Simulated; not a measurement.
# Angle-resolved view of the (100) face of fcc Ag (6-atom slab), part 2 of 4

Wanted: the bands by layer, the work function or ionisation potential, and valence spectra of the (100) face of fcc Ag (6-atom slab).

What experiments report for this system:
- Work function, bare Ag(001) substrate: 4.36 eV (photoemission secondary electron cut-off; sputtered and annealed single crystal in UHV). “Tunable Energy Level Alignment in the Multilayers of Carboxylic Acids on Silver”, 2022, arxiv:2204.02141.
- Work function, clean Ag(100) surface: 4.38 eV (secondary electron cutoff, synchrotron photoelectron spectroscopy; single crystal cleaned by Ar+ sputtering and annealing in UHV). “Robust Dipolar Layers between Organic Semiconductors and Silver for Energy-Level Alignment”, 2024, pmc:11009919.
- Work function, clean Ag(100) surface: 4.38 eV (synchrotron photoelectron spectroscopy, secondary electron cut-off; sputtered and annealed single crystal in UHV). “Robust Dipolar Layers between Organic Semiconductors and Silver for Energy-Level Alignment”, 2023, arxiv:2312.08233.

DFT, PBE, plane-wave PAW, default files, scalar-relativistic (the session's first sound run).

So far, work function, upper face (eV): step 3 (relaxation) 4.27.

### Step 4. Layer-resolved bands, DOS and potential

This is the main run. States are solved along the surface zone's path and weighed by where they lie along the normal, since photoemission sees the top layers.

input.yaml

```yaml
crystal:
  lattice:
    - [2.8888847545, 0.0, 0.0]
    - [-2.8888847545, 2.8888847545, 0.0]
    - [0.0, 0.0, 23.21375]
  atoms:
    - { symbol: Ag, position: [1.0, 1.0, 0.724947845] }
    - { symbol: Ag, position: [1.0, 0.5, 0.6352966897] }
    - { symbol: Ag, position: [1.0, 1.0, 0.543998708] }
    - { symbol: Ag, position: [1.0, 0.5, 0.456001292] }
    - { symbol: Ag, position: [1.0, 1.0, 0.3647033103] }
    - { symbol: Ag, position: [1.0, 0.5, 0.275052155] }
kpoints:
  mp_grid: { grid: [18, 18, 1] }
scf:
  occupations: { method: fermi_dirac, width: 0.05 }
  n_extra_bands: 8
hamiltonian:
  xc: pbe
  pseudopotentials: { kind: paw }
output:
  forces: true
  write_potential: true
  volumetric_format: []
  dos:
    projected: true
    de: 0.05
    e_range: [-30, 12]
    method: { smearing: { sigma: 0.15, scheme: gaussian } }
  eigenstates:
    kpoints:
      - [0.5, 0.0, 0.0]
      - [0.45833333, 0.0, 0.0]
      - [0.41666667, 0.0, 0.0]
      - [0.375, 0.0, 0.0]
      - [0.33333333, 0.0, 0.0]
      - [0.29166667, 0.0, 0.0]
      # [... 29 more points ...]
      - [0.05555556, 0.05555556, 0.0]
      - [0.02777778, 0.02777778, 0.0]
    e_range: [-8.0, 4.0]
    unfold:
      supercell_matrix: [[1, 0, 0], [0, 1, 0], [0, 0, 1]]
      layers:
        axis: 3
        edges: [0.102741, 0.410353, 0.410453, 0.589547, 0.589647, 0.897259]
```

Started as:

```sh
dft run input.yaml --threads 4 --pin off --max-ram 14336MiB --backend cpu --events-out ev --progress --plain --runs-dir out
```

Numbers of over 12 decimals in the logs are rounded to 6 here.

What it wrote:

```text
[...]
Crystal: 6 atoms, lattice volume = 193.734 Å³
Basis set: ecut = 420 eV, 3769 PW (Γ), exchange–correlation on 40×60×320 points (8 copies of the dense FFT grid, shifted against one another)
Bands: 65, of which v1, the nominal top of the filled ones, is band 57 counted from 1 (56 counted from 0)
Symmetry: 16 space group operations
[...]
k-points: 55 of 324
[...]
SCF iter   1: F=—  HF=-45542.448561 eV  |F-HF|=—  |Δ(HF+E_count)|=         —  Δρ=1.34e-3  dr2=5.06e-2  ethr=1.77e-3  ⟨swp⟩=6.6  Hψ=13390  notcnv=0  defer=12
[...]
SCF iter   7: F=-45542.449344 eV  HF=-45542.449344 eV  |F-HF|=2.43e-9  |Δ(HF+E_count)|=   1.07e-8  Δρ=2.20e-6  dr2=6.88e-9  ethr=8.77e-11  ⟨swp⟩=15.7  Hψ=26994  notcnv=0
SCF 1 converged in 7 iterations: F = -45542.449344 eV  dr2 = 6.88e-9
[...]
SCF converged after 7 iterations
Free energy (F): -45542.449344 eV
[...]
Internal energy: -45542.434012 eV  (E = F + TS)
E sigma→0 (E₀):  -45542.441678 eV
Entropy (-TS):   -0.015332 eV (-2.555 meV/atom)
Fermi energy:    7.177911 eV
[...]
--- Forces (eV/Å), atoms counted from 1 ---
  atom   1  Ag     0.00000000     0.00000000    -0.00354839
  atom   2  Ag     0.00000000    -0.00000000     0.01919102
  atom   3  Ag    -0.00000000     0.00000000     0.22638269
  atom   4  Ag    -0.00000000     0.00000000    -0.22638269
  atom   5  Ag     0.00000000    -0.00000000    -0.01919102
  atom   6  Ag     0.00000000     0.00000000     0.00354839
  max |Σ_I F_I| component: 6.94e-18 eV/Å
--- Band table (eV; the first three rows and the last of 55) ---
  k-point 0: bands = [... 53 lower, 4.1118, 4.2010, 4.2262, 4.3420, 4.3420, 5.7624, 7.5096, 8.4417, ... 4 higher]
  k-point 1: bands = [... 53 lower, 4.1705, 4.2037, 4.2343, 4.3470, 4.3500, 5.8921, 7.6173, 8.5800, ... 4 higher]
  k-point 2: bands = [... 53 lower, 4.1082, 4.1287, 4.2315, 4.3436, 4.6577, 6.2117, 7.9173, 8.9635, ... 4 higher]
  k-point 54: bands = [... 53 lower, 4.7103, 9.3439, 9.3439, 10.4889, 10.4889, 11.9442, 11.9442, 13.7021, ... 4 higher]
```

It took 16 s on 4 threads of Arm Neoverse V1, shared host; peak memory 0.88 GiB; 60 s of CPU time.

Numbers from this step:

* free energy: -45542.4493 eV
* energy at zero smearing: -45542.4417 eV
* smearing term TS: 0.01533 eV
* Fermi energy: 7.178 eV
* share of occupied states in no projected shell: 0.0101 of the occupied states in the window
* DOS at the Fermi level: 1.804 states/eV/cell
* work function, upper face: 4.274 eV
* work function, lower face: 4.274 eV

A(k,E), total over k along the path and E. Zero: Fermi level.

Ten even steps from '_' (0.1 eV⁻¹) to '@' (13.6 eV⁻¹), each cell a mean:
```
____________________________..______....____________________
________________________..__..________..____________________
____..________..________......______..__________..________..
________________________..::..____________________________..
________________________::--..____________________________::
________________________......____________________________..
______________..____________....________..______..__________
______..______________..______....______________________..__
..______..________..____________________....________..______
++--............::....::__________............::..::....::__
%%%%++----==**%%##++++++++++++++====****======**%%##++++++++
**##@@**++####%%%%##******##**++##@@**++****####%%%%##****##
====**@@%%########%%##**====++**%%####******########%%##++==
::::--++%%%%**++++**@@####**++##++==++%%%%%%##**++**##@@####
..::--****##++==++##%%%%%%%%@@**==--::==##%%##++==++##%%%%%%
----++##@@++==----====++++++********++******++==----====++++
++++**##****==--======--------++##********++++==--======----
****++::::--==++++====------------==++==----====++++====----
--::..____..::--::::::..::::..______________..::--::::::..::
____________........__________________________........______
____________..__..____________________________..__..________
____________________________________________________________
```
Columns: k along the path (Å⁻¹) from 0 to 6.14 (not evenly spaced); rows upwards: E (eV) from -7.7 to 1.40.

A(k,E), top over k along the path and E. Zero: Fermi level.

Values in eV⁻¹, 12 rows by 16 columns, each cell a mean:
```
0.13 0.22 0.20 0.39 0.40 0.27 0.42 0.45 0.32 0.26 0.60 0.19 0.38 0.40 0.27 0.42
0.11 0.34 0.27 0.25 0.37 0.22 0.56 0.83 0.28 0.37 0.33 0.29 0.25 0.37 0.22 0.56
0.06 0.39 0.23 0.24 0.16 0.23 0.65 0.88 0.32 0.41 0.34 0.21 0.25 0.16 0.23 0.65
0.11 0.25 0.36 0.32 0.40 0.30 0.41 0.39 0.56 0.27 0.27 0.36 0.30 0.40 0.30 0.41
0.48 0.37 0.43 0.42 0.34 0.40 0.44 0.21 0.39 0.27 0.29 0.46 0.42 0.34 0.40 0.44
3.08 1.55 1.35 2.25 2.58 1.88 1.78 1.58 1.39 1.61 1.63 1.47 2.22 2.58 1.88 1.78
2.92 4.11 3.34 3.53 3.50 3.41 2.98 3.07 3.37 3.98 3.03 3.27 3.54 3.50 3.41 2.98
1.12 2.01 3.80 2.96 2.70 3.83 3.44 3.27 2.99 1.96 3.03 3.96 3.00 2.70 3.83 3.44
1.81 2.94 3.45 2.04 1.80 2.16 2.53 2.72 3.08 2.85 2.99 2.93 2.03 1.80 2.16 2.53
2.61 1.65 1.12 2.11 2.24 1.82 1.53 1.47 1.39 1.75 1.53 1.37 2.11 2.24 1.82 1.53
0.43 0.19 0.23 0.70 0.80 0.45 0.30 0.27 0.17 0.19 0.17 0.23 0.70 0.80 0.45 0.30
0.09 0.07 0.07 0.25 0.33 0.10 0.08 0.08 0.07 0.07 0.07 0.07 0.25 0.33 0.10 0.08
```
Columns: k along the path (Å⁻¹) from 0 to 6.14 (not evenly spaced); rows upwards: E (eV) from -7.7 to 1.40.

A(k,E), middle over k along the path and E. Zero: Fermi level.

Values in eV⁻¹, 12 rows by 16 columns, each cell a mean:
```
0.15 0.19 0.14 0.18 0.21 0.15 0.29 0.34 0.30 0.25 0.50 0.14 0.17 0.21 0.15 0.29
0.17 0.25 0.22 0.11 0.14 0.16 0.33 0.57 0.26 0.27 0.43 0.23 0.11 0.14 0.16 0.33
0.06 0.38 0.20 0.20 0.12 0.19 0.83 1.07 0.27 0.35 0.35 0.18 0.21 0.12 0.19 0.83
0.10 0.23 0.32 0.27 0.34 0.24 0.40 0.55 0.43 0.33 0.23 0.31 0.26 0.34 0.24 0.40
0.33 0.36 0.37 0.35 0.28 0.33 0.44 0.21 0.52 0.30 0.35 0.38 0.35 0.28 0.33 0.44
3.41 1.58 1.15 1.63 1.93 1.55 1.70 1.63 1.56 1.70 1.83 1.35 1.63 1.93 1.55 1.70
2.32 3.50 2.89 3.57 3.65 2.97 2.37 2.31 2.38 3.10 1.89 2.68 3.55 3.65 2.97 2.37
1.16 1.89 3.24 3.06 2.82 3.95 3.35 3.03 3.10 2.19 3.40 3.75 3.07 2.82 3.95 3.35
1.28 2.44 3.68 1.95 1.79 2.17 2.92 3.20 2.57 2.07 2.24 2.85 1.97 1.79 2.17 2.92
3.07 2.80 1.90 2.26 2.17 2.10 1.73 1.72 2.55 3.01 2.75 2.22 2.25 2.17 2.10 1.73
0.84 0.29 0.40 0.85 0.90 0.79 0.57 0.50 0.24 0.29 0.25 0.40 0.86 0.90 0.79 0.57
0.12 0.09 0.09 0.51 0.66 0.14 0.10 0.09 0.08 0.09 0.09 0.09 0.49 0.66 0.14 0.10
```
Columns: k along the path (Å⁻¹) from 0 to 6.14 (not evenly spaced); rows upwards: E (eV) from -7.7 to 1.40.

Peaks of A(k,E) at the labelled points: for each region the eleven nearest the zero at most, each over 6 % of that point's highest, and the highest may be left out; weight and spread sum the levels within three half widths or 0.3 eV, so near peaks share levels. Peaks of the spectral function, the first 40 of 138 rows:

```tsv
point	weight on	E (eV)	A (1/eV)	weight near the peak	rms spread of levels (eV)
(½,0)	total	-6.06	9.135	8	0.202
(½,0)	total	-5.86	8.848	10	0.272
(½,0)	total	-5.66	8.389	8	0.232
(½,0)	total	-5.46	7.554	8	0.271
(½,0)	total	-5.14	6.179	4	0.15
(½,0)	total	-4.34	5.255	2	0
(½,0)	total	-3.58	10.18	6	0.154
(½,0)	total	-3.04	12.12	10	0.217
(½,0)	total	-2.72	11.72	10	0.221
(½,0)	top	-5.66	3.238	2.821	0.215
(½,0)	top	-5.46	3.018	3.134	0.26
(½,0)	top	-5.16	2.21	1.55	0.149
(½,0)	top	-4.34	1.67	0.619	0
(½,0)	top	-3.6	3.598	2.354	0.163
(½,0)	top	-3.24	3.536	3.465	0.24
(½,0)	top	-3.06	3.705	3.053	0.224
(½,0)	top	-2.7	3.356	3.111	0.238
(½,0)	top	-2.5	3.058	2	0.123
(½,0)	middle	-6.08	4.716	3.267	0.165
(½,0)	middle	-5.14	1.76	0.901	0.14
(½,0)	middle	-4.34	1.914	0.762	0
(½,0)	middle	-3.56	3.011	1.291	0.088
(½,0)	middle	-3.04	4.757	3.893	0.179
(½,0)	middle	-2.72	5.017	3.778	0.168
Γ	total	-6.08	7.236	5	0.168
Γ	total	-5.66	7.478	7	0.283
Γ	total	-4.88	5.848	5	0.241
Γ	total	-4.58	7.114	6	0.259
Γ	total	-4.28	7.75	9	0.276
Γ	total	-3.94	12.27	8	0.209
Γ	total	-3.42	11.69	11	0.262
Γ	total	-3.06	14.52	12	0.22
Γ	total	-1.42	2.445	1	0
Γ	total	0.34	2.273	1	0
Γ	total	1.26	2.24	1	0
Γ	top	-7.4	0.565	0.208	0
Γ	top	-6.72	1.142	0.426	0
Γ	top	-5.7	2.897	2.158	0.178
Γ	top	-4.96	2.042	1.408	0.22
Γ	top	-4.28	2.868	2.903	0.243
```

The DOS has structure finer than the step of the table below, so its rows give means over 0.5 eV, whole bins alone (the curve runs from -9.22 to 5.38 eV). Peaks (eV: height): total -4.42: 22.9, -3.02: 23.3; Ag 4d -4.42: 21.9, -3.02: 22.8; Ag 5s -5.72: 2.11, -1.32: 1.18, -0.03: 1.17, 1.18: 1.13; Ag 5p* 3.48: 1.37, 4.97: 2.49.

* holds the states left over by the projection beside any projected weight of its own. The DOS by E, zero at the Fermi level; means over each step; values in states/eV/cell:

```tsv
E (eV)	total	Ag 4d	Ag 5s	Ag 5p*
-8.0	4.3e-5	0	4.3e-5	0
-7.5	0.101	4.1e-4	0.0997	5.6e-4
-7.0	0.363	0.00749	0.352	0.00293
-6.5	1.04	0.302	0.734	0.00906
-6.0	9.39	7.69	1.66	0.0357
-5.5	16.5	14.8	1.62	0.0990
-5.0	16.4	15.6	0.639	0.123
-4.5	20.2	19.4	0.654	0.146
-4.0	19.5	18.8	0.530	0.138
-3.5	20.6	20.1	0.427	0.0966
-3.0	18.6	18.1	0.497	0.0462
-2.5	2.62	1.97	0.621	0.0326
-2.0	1.38	0.563	0.767	0.0519
-1.5	1.43	0.426	0.900	0.100
-1.0	1.45	0.340	0.965	0.145
-0.5	1.59	0.296	1.02	0.267
0.0	1.70	0.250	1.04	0.411
0.5	1.76	0.189	0.995	0.579
1.0	1.89	0.173	0.993	0.724
1.5	1.77	0.115	0.764	0.894
2.0	1.79	0.0956	0.695	0.997
2.5	1.64	0.0692	0.542	1.03
3.0	2.20	0.108	0.948	1.14
3.5	2.24	0.0883	0.927	1.22
4.0	1.82	0.0506	0.615	1.16
4.5	2.73	0.0754	0.679	1.97
5.0	2.86	0.0551	0.555	2.25
```

Sums over each group's atoms; a table of it gives point samples, which can step over narrow peaks. The DOS of the group by E, zero at the Fermi level; 7 of 10 lines; values in states/eV:

```tsv
E (eV)	other layers: Ag 4d	layer 1: Ag 4d	layer 2: Ag 4d	layer 3: Ag 4d	middle: Ag 4d	other layers: Ag 5s	layer 1: Ag 5s
-9.18	0	0	0	0	0	0	0
-8.57	0	0	0	0	0	0	0
-7.97	0	0	0	0	0	0	0
-7.38	2.3e-4	1.1e-4	1.2e-4	1.0e-4	1.0e-4	0.0369	0.00595
-6.78	0.00606	0.00189	0.00417	0.00268	0.00268	0.118	0.0233
-6.38	0.0756	0.0155	0.0602	0.102	0.102	0.247	0.0525
-5.78	3.54	0.743	2.79	3.06	3.06	0.626	0.172
-5.17	5.48	2.56	2.92	2.14	2.14	0.337	0.186
-4.58	5.76	2.79	2.97	3.74	3.74	0.187	0.108
-3.98	6.71	4.30	2.42	2.88	2.88	0.153	0.0917
-3.38	7.91	4.80	3.11	2.58	2.58	0.153	0.0972
-2.77	2.49	1.22	1.27	1.44	1.44	0.204	0.132
-2.17	0.249	0.107	0.142	0.134	0.134	0.306	0.187
-1.77	0.147	0.0591	0.0879	0.0785	0.0785	0.275	0.184
-1.18	0.123	0.0501	0.0729	0.0665	0.0665	0.344	0.199
-0.57	0.0973	0.0410	0.0564	0.0573	0.0573	0.411	0.248
0.03	0.0810	0.0331	0.0479	0.0504	0.0504	0.423	0.238
0.62	0.0582	0.0231	0.0350	0.0373	0.0373	0.391	0.206
1.23	0.0504	0.0194	0.0310	0.0312	0.0312	0.354	0.186
1.82	0.0296	0.0120	0.0176	0.0171	0.0171	0.224	0.118
2.42	0.0201	0.00872	0.0114	0.0126	0.0126	0.147	0.0663
2.83	0.0319	0.0170	0.0149	0.0133	0.0133	0.296	0.209
3.42	0.0340	0.0196	0.0144	0.0136	0.0136	0.398	0.243
4.03	0.0173	0.00972	0.00760	0.00686	0.00686	0.225	0.127
4.62	0.0188	0.00590	0.0129	0.0193	0.0193	0.155	0.0551
5.22	0.0101	0.00357	0.00648	0.0108	0.0108	0.103	0.0370
```

This run's widths, added to any smearing of the DOS itself: Gaussian 0.45 eV, Lorentzian 0.05 eV plus 0.03 an eV of depth. Intensity against binding energy, zero at the Fermi level; values in % of the maximum within 13 eV:

```tsv
binding energy (eV)	21.2 eV	40.8 eV	600 eV	1486.7 eV	5950 eV
-1.0	0.328	0.305	0.333	0.341	0.399
-0.5	0.439	0.402	0.450	0.468	0.648
0.0	1.39	1.10	1.48	1.74	4.78
0.5	2.38	1.90	2.60	3.07	8.55
1.0	2.82	2.39	3.12	3.56	8.78
1.5	3.63	3.16	3.94	4.35	9.03
2.0	5.60	5.12	5.90	6.26	10.2
2.5	19.3	18.2	19.6	20.0	23.0
3.0	81.1	76.7	81.9	82.6	83.7
3.5	99.3	99.6	99.2	99.1	99.1
4.0	94.1	93.1	94.2	94.4	95.1
4.5	89.0	82.0	90.1	91.3	93.1
5.0	75.1	68.4	76.3	77.4	80.2
5.5	64.2	54.4	66.2	68.2	74.9
6.0	34.1	24.9	36.0	38.0	45.5
6.5	7.34	5.44	7.90	8.51	12.5
7.0	2.24	1.83	2.44	2.65	4.66
7.5	1.23	1.04	1.31	1.40	2.17
8.0	0.813	0.701	0.843	0.875	1.07
8.5	0.588	0.512	0.605	0.624	0.722
9.0	0.448	0.394	0.460	0.474	0.537
```

Maxima picked by a test of local sharpness, so broad peaks and shoulders can be missing; peaks within 0.45 eV of a curve's cut are left out. Valence peaks, by row:

```tsv
photon energy (eV)	binding energy (eV)	height (% of the maximum within 13 eV)	main shell	its share (%)
21.2	3.4	100	Ag 4d	99.88
40.8	3.45	100	Ag 4d	99.97
600	3.35	100	Ag 4d	99.77
1487	3.35	100	Ag 4d	99.58
5950	4.3	95.21	Ag 4d	95.81
5950	3.35	100	Ag 4d	97.1
5950	1.3	9.282	Ag 5s	64.06
```

From the Fermi level. Planar mean, electrostatic potential against z:

z (Å), planar mean, electrostatic potential (eV) and a bar from the least value:
```
      0.0        4.3 ##############################
      0.5        4.3 ##############################
      1.0        4.3 ##############################
      1.5        4.3 ##############################
      2.0        4.3 ##############################
      2.5        4.3 ##############################
      3.0        4.3 ##############################
      3.5        4.2 ##############################
      4.0        4.2 ##############################
      4.5        4.0 #############################
      5.0        3.2 ############################
      5.5       -0.2 #####################
      6.0       -7.7 #####
      6.5      -10.0 #
      7.0       -4.7 ############
      7.5       -0.9 ###################
      8.0       -6.9 #######
      8.5      -10.3 
      9.0       -5.9 #########
      9.5       -0.5 ####################
     10.0       -5.2 ###########
     10.5      -10.2 
     11.0       -7.6 ######
     11.5       -1.4 ##################
     12.0       -4.7 ############
     12.5      -10.1 #
     13.0       -8.0 #####
     13.5       -1.4 ##################
     14.0       -2.9 ###############
     14.5       -9.4 ##
     15.0       -9.3 ##
     15.5       -2.9 ###############
     16.0       -1.9 #################
     16.5       -8.4 ####
     17.0       -9.7 #
     17.5       -3.4 ##############
     18.0        2.4 ##########################
     18.5        3.7 #############################
     19.0        4.1 ##############################
     19.5        4.2 ##############################
     20.0        4.3 ##############################
     20.5        4.3 ##############################
     21.0        4.3 ##############################
     21.5        4.3 ##############################
     22.0        4.3 ##############################
     22.5        4.3 ##############################
     23.0        4.3 ##############################
```

Shapes are the site's partial DOS without matrix elements, which overweights lines from ligand s bands. Table of intensity, Ag L-beta2 by emission energy less the core level's binding energy, zero at the Fermi level; read off at these points:

```tsv
emission energy less the core level's binding energy (eV)	intensity, Ag L-beta2 (% of the unpolarised maximum)
-9.000	10.5
-8.750	11.7
-8.500	13.2
-8.250	15.0
-8.000	17.1
-7.750	19.7
-7.500	22.9
-7.250	26.8
-7.000	31.5
-6.750	37.3
-6.500	44.2
-6.250	52.0
-6.000	60.3
-5.750	68.7
-5.500	76.7
-5.250	83.8
-5.000	89.9
-4.750	94.6
-4.500	98.0
-4.250	99.7
-4.125	100.0
-4.000	99.7
-3.750	97.8
-3.500	93.8
-3.250	87.7
-3.000	79.6
-2.750	70.3
-2.500	60.7
-2.250	51.7
-2.000	43.7
-1.750	37.0
-1.500	31.4
-1.250	26.9
-1.000	23.3
-0.750	20.2
-0.500	17.7
-0.250	15.5
0.000	13.7
0.250	12.2
0.500	10.9
0.750	9.72
1.000	8.75
1.250	7.93
```

Window up to 5.4 eV. Shell moments, by row:

```tsv
element	shell	occupied states an atom	centre of occupied part (eV)	rms width of occupied part (eV)	centre up to the window's top (eV)	rms width up to the window's top (eV)
Ag	5s	1.003	-3.657	2.213	-1.139	3.602
Ag	5p*	0.1229	-2.55	1.997	2.784	2.379
Ag	4d	9.875	-4.233	1.001	-4.173	1.18
```

(Part 2 of 4 ends here.)

[Logs are printed without paths, hosts, clocks, repeated set-up lines and the standing remarks that a program may print on its own settings, such as how far it seeks lower states.]

[Hosts, paths, dates, database ids (printed as entryN), source tags and the programs' standing remarks are cut or masked in the printed files.]

[Maps of the electrostatic potential energy from the program leave out the sawtooth potential of an applied field or a dipole correction, so their vacuum need not be flat; work functions include it.]
